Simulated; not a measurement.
# Angle-resolved view of monolayer TlF

Aim: the bands that angle-resolved photoemission would see on monolayer TlF, and the vacuum level. Spin–orbit coupling is left out of the bands unless a step names it.

Calculated with an electronic-structure code; DFT, LDA, plane-wave PAW, default files, scalar-relativistic.

Report form: the programs' logs are mostly left out.

## (1) The starting structure

Symmetry: Pma2, No. 28, orthorhombic system. Conventional cell: a = 5.185 Å, b = 5.192 Å, c = 6.098 Å, α = 90.00°, β = 90.00°, γ = 90.00°. Nearest to Tl lie 1 F at 2.38 Å. Nearest to Tl lie 4 F at 2.30 to 2.62 Å. F has 3 Tl at 2.42 to 2.62 Å nearest. Nearest to F lie 2 Tl at 2.30 to 2.38 Å. Farther neighbours and most contacts between anions are not listed.

## (2) The crystal that the slab is cut from

The crystal itself, as given and without relaxation, is the reference for what the surface changes.

input.yaml reads:

```yaml
crystal:
  lattice:
    - [5.1848, 0.0, 0.0]
    - [0.0, 5.1916, 0.0]
    - [0.0, 0.0, 6.098]
  atoms:
    - { symbol: Tl, position: [0.25, 0.2425, 0.0] }
    - { symbol: Tl, position: [0.75, 0.7575, 0.0] }
    - { symbol: Tl, position: [0.25, 0.7348, 0.5123] }
    - { symbol: Tl, position: [0.75, 0.2652, 0.5123] }
    - { symbol: F, position: [0.25, 0.2, 0.48] }
    - { symbol: F, position: [0.75, 0.8, 0.48] }
    - { symbol: F, position: [0.25, 0.67, 0.14] }
    - { symbol: F, position: [0.75, 0.33, 0.14] }
kpoints:
  mp_grid: { grid: [6, 6, 6] }
scf:
  occupations: { method: fermi_dirac, width: 0.02 }
  n_extra_bands: 12
hamiltonian:
  xc: lda
  pseudopotentials: { kind: paw }
output:
  forces: true
  stress: true
  efg: { contact_densities: true }
  dos:
    projected: true
    de: 0.05
    e_range: [-30, 12]
    nscf_kmesh: { grid: [8, 8, 8] }
```

Command:

```console
$ dft run input.yaml --threads 4 --pin off --max-ram 12288MiB --backend cpu --events-out ev --progress --plain --runs-dir out
```

It took 19 s on 4 threads of AMD EPYC 9R14 (Zen 4), shared host; peak memory 0.92 GiB.

Numbers from this step:

```yaml
free_energy: -47762.7358 eV
fermi_energy: 6.820 eV
symmetry_operations: 4
pressure: -0.08112 GPa
gap_on_the_k_mesh: 1.604 eV
zero_of_energy: valence-band maximum
share_of_occupied_states_in_no_projected_shell: 0.0018 of the occupied states in the window
```

This run's widths, added to any smearing of the DOS itself: Gaussian 0.45 eV, Lorentzian 0.1 eV. Intensity against binding energy, zero at the valence-band maximum; values in % of the maximum within 13 eV:

```
binding energy (eV)  21.2 eV  100 eV  1486.7 eV  5414.7 eV  5950 eV
                  0     4.91    2.11      0.334      0.556    0.606
                  2     22.7    10.7       1.05       1.53     1.66
                  4     41.1    19.9       1.18       1.07     1.10
                  6     19.4    8.93       1.92       2.90     3.12
                  8    0.214    1.13       1.04       1.04     1.04
                 10        -    95.9       95.9       95.9     95.9
                 12        -   0.404      0.380      0.379    0.379
                 14        -   0.127      0.109      0.108    0.108
                 16        -  0.0727     0.0565     0.0536   0.0536
                 18        -  0.0711     0.0468     0.0387   0.0387
                 20        -   0.301      0.160     0.0956   0.0952
                 22        -    18.3       9.40       5.15     5.12
```

Recipe: projected DOS times atomic cross section and asymmetry factor (linear light, 30° from the polarisation), occupied states only, Fermi edge at 20 K, a Lorentzian width of 0.1 eV growing by 0 eV per eV of binding energy, and a resolution of 0.45 eV. Curves are cut 10 eV under the photon energy, above any shell that the free atom's threshold puts out of reach, or at the lower edge of the window: 8.2 eV at 21.2 eV, 23.5 eV at 100 eV, 23.5 eV at 1486.7 eV, 23.5 eV at 5414.7 eV and 23.5 eV at 5950 eV. Matrix elements of the solid and inelastic losses aren't modelled, nor non-dipole terms, which matter above 3 keV.

Share of each shell in the spectrum's area (%), by photon energy:

```csv
shell,21.2 eV,100 eV,1486.7 eV,5414.7 eV,5950 eV
Tl 6s,3.6,0.3,2.3,4.9,5.3
Tl 6p,5.8,0.1,0.5,1.0,1.0
Tl 5d,0.0,49.9,87.0,89.2,88.8
F 2s,0.0,10.3,8.9,4.8,4.7
F 2p,90.7,39.4,1.4,0.2,0.2
```

## (3) Relaxing the atoms

System of this step: TlF. The cell holds 8 atoms: 4 Tl and 4 F. Its edges and angles: a = 5.185 Å, b = 5.192 Å, c = 18.124 Å, α = 90.0°, β = 90.0°, γ = 90.0°. It derives from TlF. How the cell was made: sheets cut from a layered crystal; 1 sheet. Regions: L1, 4 atoms (2 F and 2 Tl); L2, 2 atoms (2 F); L3, 2 atoms (2 Tl). Vacuum lies along c.

The cut or typed positions aren't at rest, and spectra shift with geometry, so the relaxation comes first. A dipole correction cancels the field between unlike faces. A dispersion term is on. Its parameters are those fitted for PBE, a rough choice beside LDA, which binds strongly by itself.

input.yaml reads:

```yaml
crystal:
  lattice:
    - [5.1848, 0.0, 0.0]
    - [0.0, 5.1916, 0.0]
    - [0.0, 0.0, 18.1240054]
  atoms:
    - { symbol: Tl, position: [0.25, 0.7348, 0.586184189] }
    - { symbol: Tl, position: [0.75, 0.2652, 0.586184189] }
    - { symbol: F, position: [0.25, 0.2, 0.575316536] }
    - { symbol: F, position: [0.75, 0.8, 0.575316536] }
    - { symbol: F, position: [0.25, 0.67, 0.460920189] }
    - { symbol: F, position: [0.75, 0.33, 0.460920189] }
    - { symbol: Tl, position: [0.25, 0.2425, 0.413815811] }
    - { symbol: Tl, position: [0.75, 0.7575, 0.413815811] }
kpoints:
  mp_grid: { grid: [4, 4, 1] }
scf:
  occupations: { method: fermi_dirac, width: 0.02 }
  n_extra_bands: 8
hamiltonian:
  xc: lda
  pseudopotentials: { kind: paw }
  dispersion: d3bj
output:
  forces: true
  write_potential: true
  volumetric_format: []
efield:
  axis: 3
  dipole_correction: true
relax:
  f_tol: 0.03
  max_steps: 45
```

Wall time 11 s (4 threads); peak memory 0.87 GiB.

Relaxation path:

```
step  energy less that of the first step (eV)  largest force component (eV/Å)
   1                                   0.0000                          1.3819
   2                                  -0.8899                          0.5376
   3                                  -1.0032                          0.2547
   4                                  -1.0276                          0.2872
   5                                  -1.0421                          0.0189
   6                                  -1.0421                          0.0188
```

Forces are held to the 4 operations that the run works with; a distortion that breaks them can't arise in this run.

The atoms that moved most (Å):

```csv
atom,dx,dy,dz,length
F4,0.000,-0.043,-0.348,0.351
F3,0.000,0.043,-0.348,0.351
Tl7,0.000,-0.019,0.207,0.208
Tl8,0.000,0.019,0.207,0.208
F6,0.000,-0.202,0.020,0.203
F5,0.000,0.202,0.020,0.203
Tl1,0.000,0.020,0.121,0.123
Tl2,0.000,-0.020,0.121,0.123
```

Final coordinates:

```cif
data_structure
_symmetry_space_group_name_H-M 'P 1'
_symmetry_Int_Tables_number 1
_cell_length_a 5.1848
_cell_length_b 5.1916
_cell_length_c 18.1240
_cell_angle_alpha 90.000
_cell_angle_beta 90.000
_cell_angle_gamma 90.000
_cell_volume 487.85
loop_
_atom_site_label
_atom_site_type_symbol
_atom_site_fract_x
_atom_site_fract_y
_atom_site_fract_z
_atom_site_occupancy
Tl1 Tl 0.25000 0.73870 0.59288 1
Tl2 Tl 0.75000 0.26130 0.59288 1
F3 F 0.25000 0.20836 0.55610 1
F4 F 0.75000 0.79164 0.55610 1
F5 F 0.25000 0.70893 0.46203 1
F6 F 0.75000 0.29107 0.46203 1
Tl7 Tl 0.25000 0.23875 0.42523 1
Tl8 Tl 0.75000 0.76125 0.42523 1
```

A gap read on the k-mesh alone can miss the band edges.

Numbers from this step:

```yaml
free_energy: -47763.8067 eV
fermi_energy: -0.6128 eV
gap_on_the_k_mesh: 3.534 eV
ionisation_potential_upper_face: 6.145 eV
upper_vacuum_level_less_the_lowest_empty_level_kohn_sham_affinity: 2.611 eV
ionisation_potential_lower_face: 6.142 eV
```

The relaxation ends 130 meV an atom lower, with a largest force component of 0.019 eV/Å.

## (4) Bands by layer

The main run: bands along the zone's path, the projected DOS and the planar potential.

input.yaml reads:

```yaml
crystal:
  lattice:
    - [5.1848, 0.0, 0.0]
    - [0.0, 5.1916, 0.0]
    - [0.0, 0.0, 18.1240054]
  atoms:
    - { symbol: Tl, position: [0.25, 0.7387024096, 0.5928770965] }
    - { symbol: Tl, position: [0.75, 0.2612975904, 0.5928770965] }
    - { symbol: F, position: [0.25, 0.2083642861, 0.5560954967] }
    - { symbol: F, position: [0.75, 0.7916357139, 0.5560954967] }
    - { symbol: F, position: [0.25, 0.7089298248, 0.4620321758] }
    - { symbol: F, position: [0.75, 0.2910701752, 0.4620321758] }
    - { symbol: Tl, position: [0.25, 0.2387496198, 0.4252319561] }
    - { symbol: Tl, position: [0.75, 0.7612503802, 0.4252319561] }
kpoints:
  mp_grid: { grid: [6, 6, 1] }
scf:
  occupations: { method: fermi_dirac, width: 0.02 }
  n_extra_bands: 11
hamiltonian:
  xc: lda
  pseudopotentials: { kind: paw }
output:
  forces: true
  write_potential: true
  volumetric_format: []
  efg: { contact_densities: true }
  dos:
    projected: true
    de: 0.05
    e_range: [-30, 12]
    method: { smearing: { sigma: 0.12, scheme: gaussian } }
  eigenstates:
    kpoints:
      - [0.5, 0.0, 0.0]
      - [0.45833333, 0.0, 0.0]
      - [0.41666667, 0.0, 0.0]
      - [0.375, 0.0, 0.0]
      - [0.33333333, 0.0, 0.0]
      - [0.29166667, 0.0, 0.0]
      # [... 40 more points ...]
      - [0.5, 0.08333333, 0.0]
      - [0.5, 0.04166667, 0.0]
    e_range: [-8.0, 6.0]
    unfold:
      supercell_matrix: [[1, 0, 0], [0, 1, 0], [0, 0, 1]]
      layers:
        axis: 3
        edges: [0.20453, 0.434432, 0.471526, 0.546584, 0.555348, 0.813578]
efield:
  axis: 3
  dipole_correction: true
```

It took 21 s on 4 threads; peak memory 1.4 GiB; 81 s of CPU time.

Numbers from this step:

- free energy: -47762.8700 eV
- Fermi energy: -0.5892 eV
- gap on the k-mesh: 3.499 eV
- ionisation potential, upper face: 6.093 eV
- upper vacuum level less the lowest empty level (Kohn–Sham affinity): 2.650 eV
- ionisation potential, lower face: 6.090 eV
- gap on the path: 3.443 eV

A(k,E), total over k along the path and E. Zero: valence-band maximum.

Values in eV⁻¹, 12 rows by 16 columns, each cell a mean:
```
3.9 3.4 2.8 2.1 1.7 2.3 3.4 4.0 3.7 3.6 2.4 2.0 1.9 2.9 3.7 3.8
2.8 2.9 3.0 3.5 3.7 3.3 2.7 3.0 3.4 2.7 0.4 0.1 0.1 0.3 3.7 3.2
0.1 0.2 0.8 1.0 1.0 0.9 0.3 0.1 0.1 1.0 3.2 2.9 3.5 3.4 0.3 0.1
0.0 0.0 0.0 0.0 0.0 0.0 0.0 0.0 0.0 0.0 0.1 0.6 0.3 0.1 0.0 0.0
0.0 0.0 0.0 0.0 0.0 0.0 0.0 0.0 0.0 0.0 0.0 0.1 0.1 0.0 0.0 0.0
0.1 0.1 0.1 0.1 0.1 0.1 0.1 0.1 0.1 0.1 0.1 0.2 0.2 0.1 0.1 0.1
2.8 2.8 2.8 2.5 2.7 2.8 2.8 3.0 3.3 3.4 3.6 3.6 3.8 3.5 3.6 3.2
1.4 1.3 0.9 0.3 0.3 0.7 1.2 1.0 0.6 0.4 0.4 0.4 0.4 0.4 0.5 1.3
5.2 6.1 6.3 6.3 6.5 6.2 5.8 5.4 5.6 6.8 7.2 7.2 7.3 7.3 6.4 5.4
1.8 1.6 2.4 4.7 4.5 2.9 1.8 1.8 1.8 0.8 0.2 0.2 0.2 0.2 0.9 1.8
3.4 3.4 2.4 1.0 1.0 2.2 3.3 3.5 3.7 3.4 3.7 3.6 3.6 3.4 3.7 3.3
0.1 0.1 0.1 0.1 0.1 0.1 0.2 0.2 0.2 0.2 0.3 0.4 0.4 0.3 0.2 0.1
```
Columns: k along the path (Å⁻¹) from 0 to 2.42; rows upwards: E (eV) from -5.94 to 6.48.

A(k,E), top over k along the path and E. Zero: valence-band maximum.

Values in eV⁻¹, 12 rows by 16 columns, each cell a mean:
```
1.55 1.32 0.88 0.57 0.44 0.67 1.30 1.60 1.53 1.40 0.92 0.73 0.70 1.12 1.48 1.55
1.06 1.15 1.21 1.46 1.55 1.36 1.05 1.13 1.26 1.05 0.14 0.03 0.03 0.10 1.44 1.19
0.03 0.06 0.29 0.36 0.36 0.31 0.09 0.03 0.03 0.40 1.31 1.21 1.45 1.39 0.14 0.03
0.01 0.01 0.01 0.02 0.02 0.01 0.01 0.01 0.01 0.02 0.05 0.23 0.14 0.03 0.01 0.01
0.01 0.01 0.01 0.01 0.01 0.01 0.01 0.01 0.01 0.01 0.02 0.02 0.02 0.02 0.01 0.01
0.03 0.03 0.03 0.02 0.02 0.03 0.03 0.03 0.03 0.04 0.05 0.06 0.06 0.04 0.03 0.03
1.04 1.07 1.08 0.95 1.03 1.08 1.06 1.10 1.21 1.26 1.34 1.35 1.45 1.30 1.31 1.19
0.45 0.41 0.26 0.09 0.09 0.20 0.37 0.31 0.20 0.13 0.12 0.11 0.11 0.12 0.17 0.43
1.47 1.72 1.77 1.79 1.85 1.74 1.62 1.52 1.57 1.90 1.98 1.98 1.99 2.03 1.78 1.53
0.50 0.44 0.72 1.41 1.36 0.86 0.53 0.51 0.49 0.21 0.06 0.04 0.05 0.06 0.24 0.51
1.10 1.09 0.78 0.34 0.34 0.71 1.07 1.13 1.18 1.08 1.19 1.13 1.15 1.08 1.17 1.04
0.04 0.04 0.04 0.04 0.04 0.05 0.05 0.05 0.05 0.07 0.11 0.13 0.12 0.08 0.05 0.04
```
Columns: k along the path (Å⁻¹) from 0 to 2.42; rows upwards: E (eV) from -5.94 to 6.48.

A(k,E), middle over k along the path and E. Zero: valence-band maximum.

Ten even steps from '0' (0.01 eV⁻¹) to '9' (3.04 eV⁻¹), each cell a mean:
```
111000000000111111111121111111
110111000011111111100000011111
221111111111122221000000000222
000110000011100001100000002100
000000101000000000011000210000
000000000000000000001122000000
000000000000000000000000000000
000000000000000000000000000000
000000000000000000000000000000
000000000000000000000000000000
000000000000000000000000000000
111000000111111111122232211111
111121111111111111110000011111
001000000000000000000000000000
211111000111111222233333332222
666655556555676677789999986676
223344554443222233210000013332
001112454321110000000000000000
122333101223222210000000000001
332111000111222334444444444543
000000000000000000011111100000
000000000000000000000000000000
```
Columns: k along the path (Å⁻¹) from 0 to 2.42; rows upwards: E (eV) from -5.94 to 6.48.

A(k,E), bottom over k along the path and E. Zero: valence-band maximum.

Ten even steps from '_' (0.01 eV⁻¹) to '@' (1.99 eV⁻¹), each cell a mean:
```
%%****::..____________..::--##**++++++++====**==++**++**++@@
--++--****++========++%%####++++**++++::__________--++++++--
####**====++++**##++++++++########==__________________######
____..--==--::::::--==--::______..==++::__________::%%--____
__________..::::::::..______________--++++::__::%%##..______
______________________________________..==**@@##..__________
____________________________________________________________
____________________________________________________________
____________________________________________________________
____________________________________________________________
____________________________________________________________
----::::::::::::::------------==----==++**##%%%%##==--======
--::----==--------------::--::::------::..______..::--------
__....__________________....________________________________
______________________________________..______......________
--::--::::::::::::::::::::----------------====--==----------
........::::::--::::::::..__..........______________........
__________..::--::::..______________________________________
....::----::......::::::::::::::..________________________..
----::................::::::::------======------==--======--
______________________________________............__________
____________________________________________________________
```
Columns: k along the path (Å⁻¹) from 0 to 2.42; rows upwards: E (eV) from -5.94 to 6.48.

Peaks of A(k,E) at the labelled points: for each region the eleven nearest the zero at most, each over 6 % of that point's highest, and the highest may be left out; weight and spread sum the levels within three half widths or 0.3 eV, so near peaks share levels. Peaks of the spectral function, the first 40 of 156 rows:

```csv
point,weight on,E (eV),A (1/eV),weight near the peak,rms spread of levels (eV)
X,total,-4.64,12.81,2,0
X,total,-4.28,13.03,2,0
X,total,-3.04,12.8,2,0
X,total,-2.48,13.97,4,0.086
X,total,-2.3,13.72,4,0.086
X,total,-1.96,13.18,2,0
X,total,-0.78,12.8,2,0
X,total,-0.16,12.67,2,0
X,total,5.18,13.17,4,0.109
X,total,5.4,13.35,4,0.109
X,total,6.08,13.05,2,0
X,top,-4.64,4.116,0.643,0
X,top,-4.28,4.175,0.641,0
X,top,-3.04,3.534,0.552,0
X,top,-2.48,4.03,1.146,0.086
X,top,-2.3,3.9,1.146,0.086
X,top,-1.96,3.558,0.538,0
X,top,-0.78,4.482,0.7,0
X,top,-0.16,4.8,0.759,0
X,top,5.18,5.174,1.472,0.109
X,top,5.4,4.594,1.472,0.109
X,top,6.08,5.577,0.857,0
X,middle,-4.64,3.355,0.525,0
X,middle,-4.28,3.191,0.489,0
X,middle,-3.04,3.311,0.516,0
X,middle,-2.48,4.513,1.125,0.085
X,middle,-2.3,3.283,1.125,0.085
X,middle,-1.96,3.888,0.593,0
X,middle,-0.78,1.976,0.308,0
X,middle,-0.16,2.051,0.323,0
X,middle,5.18,1.872,0.744,0.106
X,middle,5.4,3.041,0.744,0.106
X,middle,6.08,1.179,0.178,0
X,bottom,-4.64,2.21,0.346,0
X,bottom,-4.28,1.918,0.294,0
X,bottom,-3.04,0.898,0.139,0
X,bottom,-2.48,1.676,0.369,0.081
X,bottom,-2.3,0.88,0.369,0.081
X,bottom,-1.96,0.858,0.128,0
X,bottom,-0.78,2.502,0.391,0
```

The DOS has structure finer than the step of the table below, so its rows give means over 1 eV, whole bins alone (the curve runs from -22.5 to 6.79 eV). Peaks (eV: height): total -20.5: 27.7, -8.5: 99.3, -2.1: 18.0; Tl 5d -8.5: 98.2; F 2p -4.8: 5.18, -2.1: 17.0, -0.1: 4.26; Tl 6s -4.8: 5.42, -0.1: 5.49; Tl 6p -20.5: 1.66, 3.9: 3.16, 4.7: 6.42, 6.4: 6.24.

The DOS by E, zero at the valence-band maximum; means over each step; values in states/eV/cell:

```
E (eV)  total    Tl 5d     F 2p    Tl 6s   Tl 6p     F 2s
   -22      0        0        0        0       0        0
   -21   4.63   0.0233  0.00107   0.0527   0.346     4.20
   -20   3.37   0.0254   6.7e-4   0.0137   0.174     3.15
   -19      0        0        0        0       0        0
   -18      0        0        0        0       0        0
   -17      0        0        0        0       0        0
   -16      0        0        0        0       0        0
   -15      0        0        0        0       0        0
   -14      0        0        0        0       0        0
   -13      0        0        0        0       0        0
   -12      0        0        0        0       0        0
   -11      0        0        0        0       0        0
   -10      0        0        0        0       0        0
    -9   26.6     26.0    0.447   0.0328  0.0497   0.0204
    -8   13.4     13.3   0.0696  0.00673  0.0136   0.0302
    -7      0        0        0        0       0        0
    -6      0        0        0        0       0        0
    -5   4.00   0.0774     1.88     1.84   0.167   0.0289
    -4   3.99   0.0702     1.93     1.52   0.363   0.0914
    -3   6.05    0.158     5.01    0.175   0.663  0.00755
    -2   10.4    0.243     9.54    0.125   0.462   0.0115
    -1   2.11   0.0126     1.19    0.657   0.220   0.0185
     0   5.41   0.0153     2.17     2.60   0.580   0.0151
     1      0        0        0        0       0        0
     2      0        0        0        0       0        0
     3  0.120   1.3e-4  0.00633  0.00135   0.101  0.00862
     4   2.67  0.00648    0.188   0.0753    2.17    0.144
     5   5.23   0.0121    0.377    0.321    4.15    0.147
     6   6.17   0.0128    0.463    0.302    4.54   0.0353
```

This run's widths, added to any smearing of the DOS itself: Gaussian 0.15 eV, Lorentzian 0.05 eV plus 0.08 an eV of depth. The intensity by binding energy, zero at the valence-band maximum; values in % of the maximum within 13 eV:

```csv
binding energy (eV),21.2 eV,40.8 eV,60 eV,1486.7 eV,5414.7 eV
0,28.8,3.87,5.63,2.52,4.16
2,86.4,13.9,20.1,2.87,1.82
4,17.5,3.32,4.49,2.08,2.57
6,1.41,2.55,2.65,2.45,2.48
8,-,37.3,37.3,37.3,37.3
10,-,7.55,7.57,7.56,7.55
12,-,1.35,1.37,1.38,1.36
14,-,0.550,0.572,0.607,0.575
16,-,0.310,0.349,0.433,0.368
18,-,0.240,0.351,0.619,0.421
20,-,0.547,1.32,3.26,1.85
22,-,0.237,0.506,1.18,0.692
```

Maxima picked by a test of local sharpness, so broad peaks and shoulders can be missing; peaks within 0.45 eV of a curve's cut are left out. Valence peaks, by row:

```
photon energy (eV)  binding energy (eV)  height (% of the maximum within 13 eV)  main shell  its share (%)
              21.2                4.639                                   24.48        F 2p          88.21
              21.2                2.139                                     100        F 2p          98.46
              21.2                1.139                                   12.21        F 2p          93.52
              21.2               0.1394                                   37.16        F 2p          82.05
              40.8                8.589                                     100       Tl 5d          99.52
              40.8                4.639                                   4.623        F 2p          68.62
              40.8                2.139                                   15.95        F 2p          90.61
              40.8               0.1394                                    4.95        F 2p          90.37
                60                8.589                                     100       Tl 5d          99.26
                60                4.639                                    6.25        F 2p          76.02
                60                2.139                                   23.14        F 2p          93.55
                60               0.1394                                   7.223        F 2p          92.76
              1487                20.54                                   4.363        F 2s          94.95
              1487                8.589                                     100       Tl 5d          99.84
              5415                8.589                                     100       Tl 5d          99.89
              5415               0.1394                                   5.376       Tl 6s           84.7
```

From the valence-band maximum. The planar mean, electrostatic potential by z:

```csv
z (Å),"planar mean, electrostatic potential (eV)"
0,6.09
1,6.09
2,6.09
3,6.09
4,6.09
5,6.07
6,5.75
7,0.0580
8,-7.38
9,4.49
10,-3.68
11,-4.89
12,4.88
13,6.02
14,6.09
15,6.09
16,6.09
17,6.09
```

[end of part 1 of 2]

[Logs are printed without paths, hosts, clocks, repeated set-up lines and the standing remarks that a program may print on its own settings, such as how far it seeks lower states.]

[Hosts, paths, dates, database ids (printed as entryN), source tags and the programs' standing remarks are cut or masked in the printed files.]

[Maps of the electrostatic potential energy from the program leave out the sawtooth potential of an applied field or a dipole correction, so their vacuum need not be flat; work functions include it.]
